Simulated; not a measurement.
# Bi_In (−1) in a 80-atom cell of In2O3 (R-3c), part 2 of 2

One charge state (−1) of a substitutional impurity in In2O3 (R-3c), run in a cell of 80 host atoms with 1 In taken out and 1 Bi put in.

Plane-wave PAW DFT, r2SCAN; relaxation and single points of a defect supercell at fixed charge in a uniform background.

So far: The starting structure; Relaxation, r2SCAN.

## (3) Single point on the relaxed structure

Level of this step: plane-wave PAW DFT, r2SCAN; single point of a charged defect supercell on the structure relaxed with r2SCAN; PAW set soft_1.

The relaxed structure is kept and the sampling changed to a 2×2×2 shifted mesh. This run also reports how far each state near the gap is spread, and the spin density at the nuclei.

The sampling is now a 2×2×2 shifted mesh.

Contents of qm1_M1.point/input.yaml:

```yaml
crystal:
  checkpoint: "../qm1_M1.relax.run"
  host: checkpoint
total_charge: -1
basis:
  ecutwfc: 500
  xc_grid: 2
hamiltonian:
  xc: r2scan
  pseudopotentials: { kind: paw, paw: { folder: soft_1 } }
kpoints:
  mp_grid: { grid: [2, 2, 2], shift: [0.5, 0.5, 0.5] }
magnetization:
  spin_polarized: true
  initial_magnetization: 1
  spin_locking: { lock_magnetization: hard }
scf:
  occupations: { method: fermi_dirac, width: 0.01 }
  max_iter: 60
output:
  forces: true
  eigenvalues: true
  charged_corrections:
    epsilon: [5.22, 5.22, 4.98]
    static_epsilon: [12.14, 12.14, 15.15]
    defect_position: [0.428533, 0.428533, 0.428533]
  eigenstates: { localisation: true }
  populations: true
  efg: {}
  band_densities: [{ bands: [v1, v1] }, { bands: [c1, c1] }]
  write_density: true
  write_potential: true
  volumetric_format: npy
checkpoint:
  read: "../qm1_M1.relax.run"
  write: "../qm1_M1.point.run"
  compress: false
  write_wavefunctions: false
  write_every: 100000
```

Launch:

```console
$ dft run input.yaml --threads 4 --pin off --max-ram 15073MiB --backend cpu --events-out ev --progress --plain --runs-dir out
```

Numbers of over 12 decimals in the logs are rounded to 6 here.

The program printed:

```text
[...]
crystal.checkpoint: the structure is that of <dir>, a `relax` run, at its step 5: its result, under r2scan at a charge of -1 e; 80 atoms read, 0 with a starting moment; crystal.structure_sha256 for this input is
In, Bi: output.efg is read without spin–orbit coupling, which moves field gradients at and beside such atoms by some per cent and up to a factor of two; PAW files take it under magnetization.noncollinear and magnetization.spin_orbit
[...]
Crystal: 80 atoms, lattice volume = 1020.616 Å³
Basis set: ecut = 500 eV, 25859 PW (Γ), exchange–correlation on 180×180×180 points (8 copies of the dense FFT grid, shifted against one another)
Bands: 434, of which v1, the nominal top of the filled ones, is band 354 counted from 1 (353 counted from 0)
Symmetry: 1 space group operations
[...]
k-points: 4 of 8 (time reversal used)
[...]
Stability of the state it starts from, as read at its close in the collinear treatment: not read, because the mixer in use, unlike msr1, does not test its closes by its own steps (another_mixer); its run was given moments
Starting moments: Σ|m| = 1 μB on 80 of 80 sites; this step starts from the density that it was given
[...]
SCF iter  10: F=-213681.235158 eV  HF=-213681.235158 eV  |F-HF|=1.75e-10  |Δ(HF+E_count)|=   3.83e-8  Δρ=6.68e-7 (↑6.28e-7 ↓6.68e-7)  dr2=1.08e-8  dr2_τ=1.83e-10  dr2_m=3.64e-10  M=1.000 μB ∫|m|=1.059 μB  ethr=1.02e-11  ⟨swp⟩=7.0  Hψ=18400  notcnv=0
SCF 1 converged in 10 iterations: F = -213681.235158 eV  dr2 = 1.08e-8
[...]
this state was not tested for a lower state beside it, because the mixer in use, unlike msr1, does not test its closes by its own steps (another_mixer; see scf.mixing.algorithm and scf.lower_state_search)
SCF converged after 10 iterations
Magnetization: 1.0000 μB (354.0000 up, 353.0000 down)
Absolute magnetization: 1.0356 μB (∫|ρ↑−ρ↓|, with the PAW one-centre terms)
[...]
Per-site moments (μB) at R_I (Å): [(0.00278267, 0.875245), (0.00859515, 0.937142), (0.00413979, 0.877369), [... 77 left out ...]
Free energy (F): -213681.235158 eV
[...]
Internal energy: -213681.235158 eV  (E = F + TS)
E sigma→0 (E₀):  -213681.235158 eV
Fermi energy:    11.559021 (↑ 12.214421, ↓ 10.555071) eV
[...]
--- Forces (eV/Å), atoms counted from 1 ---
  atom   1  In     0.00048062    -0.00103662     0.07091623
  atom   2  Bi    -0.00105439    -0.00106831     0.05416210
  [... 13 atoms left out ...]
  atom  16  O      0.01322742    -0.04074783    -0.09232819
  [... 2 atoms left out ...]
  atom  19  O     -0.06914029    -0.08880346     0.07453481
  [... 7 atoms left out ...]
  atom  27  O     -0.04160494     0.00885321    -0.09156856
  atom  28  O     -0.04243296     0.10418708     0.07454327
  [... 5 atoms left out ...]
  atom  34  In     0.03809563     0.01284832     0.03299535
  [... 10 atoms left out ...]
  atom  45  O      0.02883192     0.03170551    -0.09237209
  [... 4 atoms left out ...]
  atom  50  O      0.11170494    -0.01512360     0.07512558
  [... 13 atoms left out ...]
  atom  64  In    -0.00794155    -0.03960753     0.03331479
  [... 16 atoms left out ...]
  max |Σ_I F_I| component: 7.69e-4 eV/Å
--- PAW observables at the nuclei: V_zz in 10²¹ V/m², potentials from the cell's mean, atoms counted from 1 ---
  atom   1  In V_zz =    +5.758111   η = 0.0007   by run symmetry: allowed
            electrostatic potential = -7942.504518 V   contact ρ = 1198059.137879 e/Å³   contact ρ_s (e/Å³): all electrons +1.884042, valence +1.831462
  atom   2  Bi V_zz =   +12.234707   η = 0.0020   by run symmetry: allowed
[...]
atom  16  O  V_zz =    -4.131879   η = 0.5748   by run symmetry: allowed
[...]
atom  19  O  V_zz =    +3.718648   η = 0.8963   by run symmetry: allowed
[...]
atom  27  O  V_zz =    -4.132430   η = 0.5756   by run symmetry: allowed
[...]
atom  28  O  V_zz =    +3.718463   η = 0.8966   by run symmetry: allowed
[...]
atom  34  In V_zz =    +4.422783   η = 0.7412   by run symmetry: allowed
[...]
atom  45  O  V_zz =    -4.130201   η = 0.5758   by run symmetry: allowed
[...]
atom  50  O  V_zz =    +3.717245   η = 0.8971   by run symmetry: allowed
[...]
atom  64  In V_zz =    +4.425806   η = 0.7406   by run symmetry: allowed
[...]
F Makov-Payne    = n/a  (the rows are of the electrons' constant alone; dft place-levels tells what screens the charge)
[...]
--- Band table (eV; the first three rows and the last of 8) ---
[...]
[... further k-points left out ...]
--- Löwdin populations: 80 sites ---
  site symbol       q [e]    m [muB]
     0     In     11.7811     0.0149
     1     Bi     13.3601     0.0175
  [... 13 atoms left out ...]
    15      O      6.8038     0.0142
  [... 2 atoms left out ...]
    18      O      6.8154     0.0179
  [... 7 atoms left out ...]
    26      O      6.8038     0.0142
    27      O      6.8154     0.0179
  [... 5 atoms left out ...]
    33     In     11.7776     0.0160
  [... 10 atoms left out ...]
    44      O      6.8038     0.0142
  [... 4 atoms left out ...]
    49      O      6.8154     0.0179
  [... 13 atoms left out ...]
    63     In     11.7776     0.0160
  [... 16 atoms left out ...]
  spilling = 0.003773 (of n_electrons = 707.000000)
--- Band densities, each state counted as filled ---
  window                                       electrons  max residual (eV)  cut levels
  bands: [v1, v1]                    1.000000 + 1.000000             1.7e-4           0
  bands: [c1, c1]                    1.000000 + 1.000000             1.3e-4           0
```

Elapsed: 9.1 min, on 4 threads of Arm Neoverse V2, shared host; peak memory 11 GiB; 36 min of CPU time.

In the SCF lines HF is the Harris–Foulkes energy and dr2 the Hartree energy of the density residual, in eV; the loop may stop once dr2 is under the threshold and the program's other checks hold. Hψ counts applications of the Hamiltonian.

Under r2SCAN at a 2×2×2 shifted mesh the largest force component on this structure is 0.11 eV/Å, so it isn't at rest in these settings.

From eigenstates.tsv, first k-point; energies on the run's zero. The participation number counts the atoms that a state is spread over, of 80; bands count from 0.

```
spin  band  energy (eV)  occupation  participation  largest share on  share
down   347        8.558        1.00           40.2               O57   0.05
down   348        8.565        1.00           36.6               O29   0.05
down   349        8.571        1.00           54.7               O50   0.03
down   350        8.572        1.00           42.2               O49   0.05
down   351        8.573        1.00           44.1               O56   0.04
down   352        9.716        1.00           11.1               Bi2   0.14
down   353       11.176        0.00           68.9               Bi2   0.03
down   354       12.749        0.00           78.2               Bi2   0.02
down   355       13.914        0.00           63.5               Bi2   0.04
down   356       13.919        0.00           68.8               Bi2   0.03
down   357       13.986        0.00           36.0               Bi2   0.11
  up   348        8.547        1.00           36.0               O29   0.05
  up   349        8.553        1.00           54.6               O50   0.03
  up   350        8.554        1.00           43.6               O37   0.04
  up   351        8.554        1.00           42.1               O30   0.05
  up   352        9.674        1.00           11.0               Bi2   0.14
  up   353       11.134        1.00           69.5               Bi2   0.03
  up   354       12.716        0.00           78.3               Bi2   0.02
  up   355       13.884        0.00           64.3               Bi2   0.04
  up   356       13.886        0.00           69.4               Bi2   0.03
  up   357       13.958        0.00           37.2               Bi2   0.11
  up   358       14.058        0.00           52.5              In72   0.06
```

Löwdin populations of the atoms near the centre, and their excess over far atoms of the same element, which can also hold differences between inequivalent host sites (the log counts sites from 0):

```
atom  distance from the centre (Å)  electrons  excess
 Bi2                          0.12     13.360       -
 O27                          2.28      6.804   0.012
 O45                          2.29      6.804   0.012
 O16                          2.29      6.804   0.012
 O28                          2.31      6.815   0.024
 O19                          2.31      6.815   0.024
 O50                          2.32      6.815   0.024
 In1                          3.13     11.781   0.018
```

The atoms' spheres hold 0.54 of the 1 μB, none over 0.02 μB.

Contact couplings A = (2/3) μ0 ge μB gN μN ρs / (2S h), for each element's most abundant magnetic isotope:

```
atom  isotope  distance from the centre (Å)  contact spin density (e/Å³)  A (MHz)
 Bi2    209Bi                          0.12                         14.5   1574.4
In72    115In                          7.99                         3.17    463.1
 In3    115In                          6.81                         2.85    416.1
 In4    115In                          6.39                         2.82    411.3
In61    115In                          6.33                         2.79    408.0
In31    115In                          6.33                         2.79    408.0
In51    115In                          6.33                         2.79    407.9
In52    115In                          5.50                         2.75    402.2
In32    115In                          5.50                         2.75    402.2
In62    115In                          5.50                         2.75    402.2
```

Spin density in the ac plane at fractional y = 0.429, through the centre, with atoms of Bi and O and In within 0.45 Å of it.

Ten even steps from '0' (-2.88 × 1e-3 e/Å³) to '9' (8.85 × 1e-3 e/Å³), each cell a mean:
```
332222222233212343322222223332124
433222222223310133322222222332002
433222222222331234332332222233212
443222333322233344333333332223333
333222223333222233333333433322223
222222222233222332222223333332223
632222355222322465222222222332235
432222259732222235322222354222223
222232224873222222222332258522222
222333322343222222223333224422222
222233322222233222223333322222333
322222222223445432222222233333333
332222222223322453222222223332124
332222222222320045322222222232002
333222222222222345322222222233212
443322222222222344322233322223333
333322333333222222222233333332223
222322223333222332222222333332223
632222222223222465322222222333225
552222224432222368422222244223223
222233223773222223322222259622222
222233322343222222222333224522222
323333332222223322222333322222333
332332222333333333222222233333343
```
Columns run along a (11.6 Å), rows up along c (11.6 Å). Atoms in or near the plane, at fractional coordinates: Bi at (0.43, 0.43), O at (0.27, 0.13), In at (0.43, 0.93), O at (0.26, 0.64), In at (0.93, 0.43), O at (0.77, 0.13), In at (0.93, 0.93), O at (0.77, 0.63).

Valence density in the ac plane at fractional y = 0.429, through the centre, with atoms of Bi and O and In within 0.45 Å of it. It is the smooth field of the valence electrons, not physical close to the nuclei.

Values in units of 1e0 e/Å³, 13 rows by 16 columns, each cell a mean:
```
0.3 0.1 0.1 0.3 0.3 0.8 6.0 4.2 0.3 0.1 0.1 0.3 0.3 0.9 6.1 4.2
0.8 0.1 0.1 0.3 0.5 0.3 1.9 4.1 0.9 0.1 0.1 0.3 0.5 0.3 1.9 4.1
0.3 0.1 0.1 0.2 0.4 0.2 0.2 0.5 0.3 0.1 0.1 0.2 0.4 0.3 0.2 0.5
1.7 0.3 0.1 0.7 1.0 0.3 0.2 1.3 1.7 0.3 0.1 0.4 0.7 0.3 0.2 1.2
0.9 0.5 0.1 0.7 2.5 0.9 0.1 0.3 1.0 0.5 0.1 0.5 2.4 1.3 0.1 0.2
0.1 0.1 0.1 0.1 0.3 0.5 0.3 0.1 0.1 0.1 0.1 0.1 0.5 0.8 0.3 0.1
0.1 0.0 0.1 0.2 0.2 0.9 3.5 1.9 0.2 0.0 0.1 0.2 0.2 0.8 3.3 1.3
0.7 0.1 0.1 0.4 0.5 0.5 3.8 5.7 1.3 0.1 0.1 0.3 0.5 0.5 5.0 6.2
0.5 0.1 0.1 0.2 0.4 0.2 0.3 1.2 0.7 0.1 0.1 0.2 0.4 0.2 0.4 1.2
0.8 0.1 0.1 0.2 0.4 0.3 0.2 1.0 0.8 0.1 0.1 0.2 0.4 0.3 0.2 1.0
1.9 0.5 0.1 0.5 1.7 0.6 0.1 0.9 2.1 0.5 0.1 0.6 1.8 0.6 0.1 0.7
0.2 0.3 0.1 0.2 1.4 1.4 0.2 0.1 0.3 0.3 0.1 0.2 1.5 1.3 0.2 0.1
0.0 0.0 0.1 0.1 0.1 0.5 0.8 0.2 0.0 0.1 0.1 0.1 0.1 0.5 0.8 0.2
```
Columns run along a (11.6 Å), rows up along c (11.6 Å). Atoms in or near the plane, at fractional coordinates: Bi at (0.43, 0.43), O at (0.27, 0.13), In at (0.43, 0.93), O at (0.26, 0.64), In at (0.93, 0.43), O at (0.77, 0.13), In at (0.93, 0.93), O at (0.77, 0.63).

Electrostatic potential energy in the ac plane at fractional y = 0.429, through the centre, with atoms of Bi and O and In within 0.45 Å of it. With pseudopotentials it is smooth inside the atoms' cores, unlike the true potential.

Ten even steps from '0' (-26 eV) to '9' (15 eV), each cell a mean:
```
899999999973000268999999998610004
489999999985100016999999999730000
268999998898510004899999889973000
478999887789874335899998778898632
889999986678998888899998766789988
799999987667899778999999865689986
269999986788899524899999887789983
447999961169999853589999634799997
988889985138999998888899831389999
999988999878999999998889985489999
999999999987678999999999998878899
999999999873102589999999998632368
899999999972000037999999998610014
489999999985100003899999999730000
268999998898510001689999889973000
478999887789874223789998878898632
889999876578998877899998766789988
799999987667899778999999865679986
258999998778899513799999887788983
337999985368999842589999634799998
988889996116999998888999831389999
999988999746999999998899985589999
999999999988789999999999999878899
999999999975335799999999998632468
```
Columns run along a (11.6 Å; values clipped at the 3rd and 97th percentile), rows up along c (11.6 Å). Atoms in or near the plane, at fractional coordinates: Bi at (0.43, 0.43), O at (0.27, 0.13), In at (0.43, 0.93), O at (0.26, 0.64), In at (0.93, 0.43), O at (0.77, 0.13), In at (0.93, 0.93), O at (0.77, 0.63).

From the caveats of place-levels on the r2SCAN run of this state at a 2×2×2 shifted mesh, each cut to its opening words:

- charge −1 (1 μB): how wide its charge is, is not read beside other atoms or cores, and a band state would take no correction
- charge −1 (1 μB): a band-filling correction moves a carrier to the host's band edge, which changes its energy by -1.437 eV
- charge −1 (1 μB): its alignment with the host at atomic sites is doubtful: the mean over the far sites moves by -0.0546 eV from their farther parts to their nearer, more than [...]
- charge −1 (1 μB): its moments are held at its close (magnetization.spin_locking), by a field of 0.383 eV a Bohr magneton, and its energy and levels are of the state that this [...]
- charge −1 (1 μB): flagged: stability check not made

## (4) Results

| Property | Result |
| --- | --- |
| charge | −1 |
| total moment | 1.00 μB, locked in the input |
| energy gained in the first finished relaxation of this state as set up | 2.24 eV, from the randomly displaced start |
| largest displacement from the ideal sites | 0.20 Å |
| neighbours of Bi2 | O 2.27, O 2.27, O 2.27, O 2.37, O 2.37, O 2.37 Å |
| move of Bi2 off its site | 0.11 Å |
| states at the filling edge | highest filled above lowest empty |

At charge −1 the cell relaxes by 2.24 eV from its start (a figure that depends in part on that start) in its first finished relaxation; after the last one (r2SCAN) atoms stand up to 0.20 Å from the ideal sites. place-levels (r2SCAN) holds charge −1 at 1 μB, and puts (0/−1) at 1.80 eV (with band filling) above the valence top, with a gap of 1.80 eV. The energy fell by 2.240 eV from the randomly displaced start; against the sites as typed, O50 ends farthest off, by 0.20 Å, once the mean shift is taken out. Against a neutral run at the same places, place-levels reads the difference in charge as wide (4.07 Å where it is widest against the cell, wide from 1.57 Å); the carrier so read can be that of either run. Under r2SCAN at a 2×2×2 shifted mesh, the highest filled level lies above the lowest empty one, over k-points or spin channels, under a smearing of 0.01 eV. Under r2SCAN at a 2×2×2 shifted mesh, the place-levels run that reads this state adds a band-filling term of -1.44 eV, which it does where it finds carriers beyond a band edge of the host. Under r2SCAN the spin or a carrier reads as spread out; as far as it is, those hyperfine couplings shrink as the cell grows and aren't those of a centre alone. Limits: r2SCAN makes the gap too small and tends to spread out bound carriers; spin–orbit coupling, which can matter with heavy atoms, is left out; force components of up to 0.11 eV/Å remain in a run at the final settings.

[Logs are printed without paths, hosts, clocks, repeated set-up lines and the standing remarks that a program may print on its own settings, such as how far it seeks lower states.]

[Hosts, paths, dates, database ids (printed as entryN), source tags and the programs' standing remarks are cut or masked in the printed files.]

[A defect's name tells the site on which it was built; relaxed atoms can leave that site.]

[For some hosts the program warned that the k-mesh of the response run may be too coarse for force constants and the static dielectric constant; such warnings are not shown here.]
